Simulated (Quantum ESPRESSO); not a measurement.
# The (211) face of bcc Li (8-atom slab): surface electronic structure, part 4 of 8

Wanted: the bands by layer, the work function or ionisation potential, and valence spectra of the (211) face of bcc Li (8-atom slab).

Quantum ESPRESSO 7.5; DFT, PBE, plane waves, ultrasoft GBRV pseudopotentials, scalar-relativistic.

So far. Step 2 (The crystal that the slab is cut from: self-consistent …): The run ends at a pressure of -0.80 GPa. Step 4 (Projected DOS and spectra): At the Fermi level the DOS is 0.50 states/eV a cell, and on the broadened curves Li 2p holds 90 % of the total there.

## (6) Self-consistent run

The self-consistent run comes first.

Input file scf.in:

```
&control
  calculation = 'scf'
  prefix = 'pes'
  outdir = './tmp'
  pseudo_dir = './pp'
  tprnfor = .true.
/
&system
  ibrav = 0
  nat = 8
  ntyp = 1
  ecutwfc = 40.0
  ecutrho = 200.0
  occupations = 'smearing'
  nbnd = 20
  smearing = 'fd'
  degauss = 0.00367
/
&electrons
  conv_thr = 8e-09
  mixing_beta = 0.3
  electron_maxstep = 120
  mixing_mode = 'local-TF'
/
ATOMIC_SPECIES
Li 6.9400 li_pbe_v1.4.uspp.F.UPF
CELL_PARAMETERS angstrom
 5.819515750 0.000000000 0.000000000
 -7.406654820 2.591791170 0.000000000
 0.000000000 0.000000000 26.028662940
ATOMIC_POSITIONS crystal
Li 0.762886820 0.762889470 0.689159240
Li 0.403102200 0.903098450 0.636740850
Li 0.084060890 0.084060270 0.584761390
Li 0.750000000 0.250000000 0.527520930
Li 0.416666670 0.416666670 0.472479070
Li 0.082605780 0.582606400 0.415238610
Li 0.763564470 0.763568220 0.363259150
Li 0.403779850 0.903777200 0.310840760
K_POINTS automatic
20 20 1 0 0 0
```

The run is started by

```console
> OMP_NUM_THREADS=1 mpirun -n 8 pw.x -nk 8 -in scf.in > scf.out
```

The log of the run:

```text
[banner, memory and clock lines left out]
Program PWSCF v.7.5 starts

          URL

     Message from routine setup:
     using ibrav=0 with symmetry is DISCOURAGED, use correct ibrav instead

     G-vector sticks info

     bravais-lattice index     =            0
     lattice parameter (alat)  =      10.9973  a.u.
     unit-cell volume          =    2649.3255 (a.u.)^3
     number of atoms/cell      =            8
     number of atomic types    =            1
     number of electrons       =        24.00
     number of Kohn-Sham states=           20
     kinetic-energy cutoff     =      40.0000  Ry
     charge density cutoff     =     200.0000  Ry
     scf convergence threshold =      8.0E-09
     mixing beta               =       0.3000
     number of iterations used =            8  local-TF  mixing
     Exchange-correlation=  SLA  PW   PBX  PBC
                           (   1   4   3   4   0   0   0)

     celldm(1)=  10.997291  celldm(2)=   0.000000  celldm(3)=   0.000000
     celldm(4)=   0.000000  celldm(5)=   0.000000  celldm(6)=   0.000000

     crystal axes: (cart. coord. in units of alat)
               a(1) = (   1.000000   0.000000   0.000000 )
               a(2) = (  -1.272727   0.445362   0.000000 )
               a(3) = (   0.000000   0.000000   4.472651 )

     reciprocal axes: (cart. coord. in units 2 pi/alat)
               b(1) = (  1.000000  2.857736 -0.000000 )
               b(2) = (  0.000000  2.245364  0.000000 )
               b(3) = (  0.000000 -0.000000  0.223581 )

     PseudoPot. # 1 for Li read from file:
     ./pp/li_pbe_v1.4.uspp.F.UPF
     Pseudo is Ultrasoft, Zval =  3.0
     Generated by new atomic code, or converted to UPF format
     Using radial grid of  751 points,  5 beta functions with:
                l(1) =   0
                l(2) =   0
                l(3) =   0
                l(4) =   1
                l(5) =   1
     Q(r) pseudized with 10 coefficients,  rinner =    1.150   1.150   1.150

     atomic species   valence    mass     pseudopotential
     Li                3.00     6.94000     Li( 1.00)

      2 Sym. Ops., with inversion, found ( 1 have fractional translation)

   Cartesian axes

     site n.     atom                  positions (alat units)
         1        Li     tau(   1) = (  -0.2080632   0.3397620   3.0823688  )
         2        Li     tau(   2) = (  -0.7462956   0.4022057   2.8479196  )
         3        Li     tau(   3) = (  -0.0229249   0.0374372   2.6154336  )
         4        Li     tau(   4) = (   0.4318183   0.1113405   2.3594170  )
         5        Li     tau(   5) = (  -0.1136363   0.1855675   2.1132340  )
         6        Li     tau(   6) = (  -0.6588931   0.2594708   1.8572174  )
         7        Li     tau(   7) = (  -0.2082494   0.3400643   1.6247314  )
         8        Li     tau(   8) = (  -0.7464818   0.4025080   1.3902822  )

     number of k points=   202  Fermi-Dirac smearing, width (Ry)=  0.0037

     Number of k-points >= 100: set verbosity='high' to print them.

     Dense  grid:   126419 G-vectors     FFT dimensions: (  54,  72, 225)

     Smooth grid:    90609 G-vectors     FFT dimensions: (  48,  60, 200)

     Initial potential from superposition of free atoms

     starting charge      20.3941, renormalised to      24.0000

     negative rho (up, down):  1.844E-04 0.000E+00
     Starting wfcs are   40 randomized atomic wfcs

     per-process dynamical memory:   217.4 Mb

     Self-consistent Calculation

     iteration #  1     ecut=    40.00 Ry     beta= 0.30
     Davidson diagonalization with overlap
     ethr =  1.00E-02,  avg # of iterations =  3.5

     negative rho (up, down):  7.588E-04 0.000E+00

     total energy              =    -116.27014234 Ry
     estimated scf accuracy    <       1.48889218 Ry

     iteration #  2     ecut=    40.00 Ry     beta= 0.30
     Davidson diagonalization with overlap
     ethr =  6.20E-03,  avg # of iterations =  1.0

     negative rho (up, down):  4.690E-03 0.000E+00

     total energy              =    -115.67794411 Ry
     estimated scf accuracy    <       0.91152951 Ry

     iteration #  3     ecut=    40.00 Ry     beta= 0.30
     Davidson diagonalization with overlap
     ethr =  3.80E-03,  avg # of iterations =  1.0

     negative rho (up, down):  1.241E-02 0.000E+00

     total energy              =    -115.67979345 Ry
     estimated scf accuracy    <       0.09816328 Ry

     iteration #  4     ecut=    40.00 Ry     beta= 0.30
     Davidson diagonalization with overlap
     ethr =  4.09E-04,  avg # of iterations =  3.5

     negative rho (up, down):  1.520E-02 0.000E+00

     total energy              =    -115.70327786 Ry
     estimated scf accuracy    <       0.01417540 Ry

     iteration #  5     ecut=    40.00 Ry     beta= 0.30
     Davidson diagonalization with overlap
     ethr =  5.91E-05,  avg # of iterations =  8.1

     negative rho (up, down):  1.614E-02 0.000E+00

     total energy              =    -115.70402106 Ry
     estimated scf accuracy    <       0.00254368 Ry

     iteration #  6     ecut=    40.00 Ry     beta= 0.30
     Davidson diagonalization with overlap
     ethr =  1.06E-05,  avg # of iterations =  6.5

     negative rho (up, down):  1.353E-02 0.000E+00

     total energy              =    -115.70452926 Ry
     estimated scf accuracy    <       0.00107267 Ry

     iteration #  7     ecut=    40.00 Ry     beta= 0.30
     Davidson diagonalization with overlap
     c_bands:  1 eigenvalues not converged
     ethr =  4.47E-06,  avg # of iterations =  5.2

     negative rho (up, down):  6.568E-03 0.000E+00

     total energy              =    -115.70344033 Ry
     estimated scf accuracy    <       0.00158690 Ry

     iteration #  8     ecut=    40.00 Ry     beta= 0.30
     Davidson diagonalization with overlap
     c_bands:  1 eigenvalues not converged
     c_bands:  1 eigenvalues not converged
     ethr =  4.47E-06,  avg # of iterations =  8.0

     negative rho (up, down):  5.776E-03 0.000E+00

     total energy              =    -115.70353507 Ry
     estimated scf accuracy    <       0.00027191 Ry

     iteration #  9     ecut=    40.00 Ry     beta= 0.30
     Davidson diagonalization with overlap
     c_bands:  1 eigenvalues not converged
     ethr =  1.13E-06,  avg # of iterations =  4.6

     negative rho (up, down):  2.147E-03 0.000E+00

     total energy              =    -115.70344200 Ry
     estimated scf accuracy    <       0.00015554 Ry

     iteration # 10     ecut=    40.00 Ry     beta= 0.30
     Davidson diagonalization with overlap
     c_bands:  1 eigenvalues not converged
     ethr =  6.48E-07,  avg # of iterations =  9.2

     negative rho (up, down):  8.871E-04 0.000E+00

     total energy              =    -115.70343210 Ry
     estimated scf accuracy    <       0.00001918 Ry

     iteration # 11     ecut=    40.00 Ry     beta= 0.30
     Davidson diagonalization with overlap
     c_bands:  1 eigenvalues not converged
     ethr =  7.99E-08,  avg # of iterations =  6.5

     negative rho (up, down):  1.926E-04 0.000E+00

     total energy              =    -115.70343072 Ry
     estimated scf accuracy    <       0.00000785 Ry

     iteration # 12     ecut=    40.00 Ry     beta= 0.30
     Davidson diagonalization with overlap
     ethr =  3.27E-08,  avg # of iterations =  5.9

     negative rho (up, down):  3.076E-05 0.000E+00

     total energy              =    -115.70342909 Ry
     estimated scf accuracy    <       0.00000116 Ry

     iteration # 13     ecut=    40.00 Ry     beta= 0.30
     Davidson diagonalization with overlap
     ethr =  4.85E-09,  avg # of iterations =  4.7

     negative rho (up, down):  1.775E-05 0.000E+00

     total energy              =    -115.70343012 Ry
     estimated scf accuracy    <       0.00000014 Ry

     iteration # 14     ecut=    40.00 Ry     beta= 0.30
     Davidson diagonalization with overlap
     ethr =  5.65E-10,  avg # of iterations =  3.9

     negative rho (up, down):  3.540E-05 0.000E+00

     total energy              =    -115.70343030 Ry
     estimated scf accuracy    <       0.00000010 Ry

     iteration # 15     ecut=    40.00 Ry     beta= 0.30
     Davidson diagonalization with overlap
     ethr =  4.19E-10,  avg # of iterations =  2.2

     negative rho (up, down):  2.244E-05 0.000E+00

     total energy              =    -115.70343032 Ry
     estimated scf accuracy    <       0.00000003 Ry

     iteration # 16     ecut=    40.00 Ry     beta= 0.30
     Davidson diagonalization with overlap
     ethr =  1.10E-10,  avg # of iterations =  2.0

     negative rho (up, down):  1.781E-05 0.000E+00

     End of self-consistent calculation

     Number of k-points >= 100: set verbosity='high' to print the bands.

     the Fermi energy is    -1.2098 ev

!    total energy              =    -115.70343029 Ry
     estimated scf accuracy    <          6.6E-09 Ry
     smearing contrib. (-TS)   =      -0.00251556 Ry
     internal energy E=F+TS    =    -115.70091473 Ry

     The total energy is F=E-TS. E is the sum of the following terms:
     one-electron contribution =    -430.75039866 Ry
     hartree contribution      =     203.65296085 Ry
     xc contribution           =     -26.86419576 Ry
     ewald contribution        =     138.26071884 Ry

     convergence has been achieved in  16 iterations

     Forces acting on atoms (cartesian axes, Ry/au):

     atom    1 type  1   force =    -0.00056057    0.00090991   -0.00194841
     atom    2 type  1   force =     0.00079635   -0.00129252   -0.00067125
     atom    3 type  1   force =    -0.00020076    0.00032777   -0.00117019
     atom    4 type  1   force =    -0.00023505    0.00038397   -0.00135368
     atom    5 type  1   force =     0.00023505   -0.00038397    0.00135368
     atom    6 type  1   force =     0.00020076   -0.00032777    0.00117019
     atom    7 type  1   force =    -0.00079635    0.00129252    0.00067125
     atom    8 type  1   force =     0.00056057   -0.00090991    0.00194841

     Total force =     0.004743     Total SCF correction =     0.000055

     XML data file, charge density, pseudopotentials, collected wavefunctions

                                        0.00s GPU  (    2286 calls)
```

Wall time 7.9 min (8 MPI ranks of Arm Neoverse V1, shared host).

Numbers from this step:

```
free energy  : -1574.2254 eV
Fermi energy : -1.210 eV
```

## (7) Planar potential and vacuum level

pp.x writes the bare plus Hartree potential and average.x takes its planar mean, whose flat part in the vacuum is the vacuum level.

Input file pp.in:

```
&inputpp
  prefix = 'pes'
  outdir = './tmp'
  filplot = 'v.dat'
  plot_num = 11
/
```

Input file average.in:

```
1
v.dat
1.0
400
3
3.779
```

The run is started by

```console
> OMP_NUM_THREADS=1 pp.x -in pp.in > pp.out
> OMP_NUM_THREADS=1 average.x < average.in > average.out
```

The log of the run:

```text
[banner, memory and clock lines left out]
Program POST-PROC v.7.5 starts

          URL

     ./tmp/pes.save/

     IMPORTANT: XC functional enforced from input :
     Exchange-correlation= PBE
                           (   1   4   3   4   0   0   0)
     Any further DFT definition will be discarded
     Please, verify this is what you really want

     G-vector sticks info

     negative rho (up, down):  1.781E-05 0.000E+00

     Calling punch_plot, plot_num =  11
     Writing data to file  v.dat
     Message from routine chdens:
     namelist plot not found or invalid, exiting
```

Wall time 2.4 s (1 MPI rank).

This step gave:

* work function, upper face: 2.920 eV
* work function, lower face: 2.920 eV

The planar mean, electrostatic potential oscillates, so the rows of the table below give means over windows of 1.43 Å about each position, cut where the curve ends. Its maxima inside the range that stand out by 2 % of the span (Å: eV): 8.8: -0.0424, 10.2: 0.0938, 11.6: 0.523, 13.0: 0.306, 14.4: 0.523, 15.9: 0.0938, 17.2: -0.0424. Its minima: 8.2: -0.722, 9.4: -0.536, 10.7: -0.436, 12.4: -0.383, 13.7: -0.383, 15.4: -0.436, 16.6: -0.536, 17.8: -0.722.

From the Fermi level. Table of planar mean, electrostatic potential by z; means over each step:

```
z (Å)  planar mean, electrostatic potential (eV)
 0.71                                       2.92
 2.15                                       2.92
 3.58                                       2.92
 5.01                                       2.89
 6.44                                       2.44
 7.87                                     9.8e-5
 9.30                                     -0.327
10.73                                     -0.153
12.16                                    -0.0387
13.59                                    -0.0827
15.02                                    -0.0656
16.45                                     -0.294
17.88                                     -0.285
19.31                                       2.14
20.74                                       2.86
22.17                                       2.92
23.60                                       2.92
25.03                                       2.92
```

[end of part 4 of 8]

[Logs are printed without paths, hosts, clocks, repeated set-up lines and the standing remarks that a program may print on its own settings, such as how far it seeks lower states.]

[Hosts, paths, dates, database ids (printed as entryN), source tags and the programs' standing remarks are cut or masked in the printed files.]

[Maps of the electrostatic potential energy from the unnamed code leave out the sawtooth potential of an applied field or a dipole correction, so their vacuum need not be flat; work functions include it.]
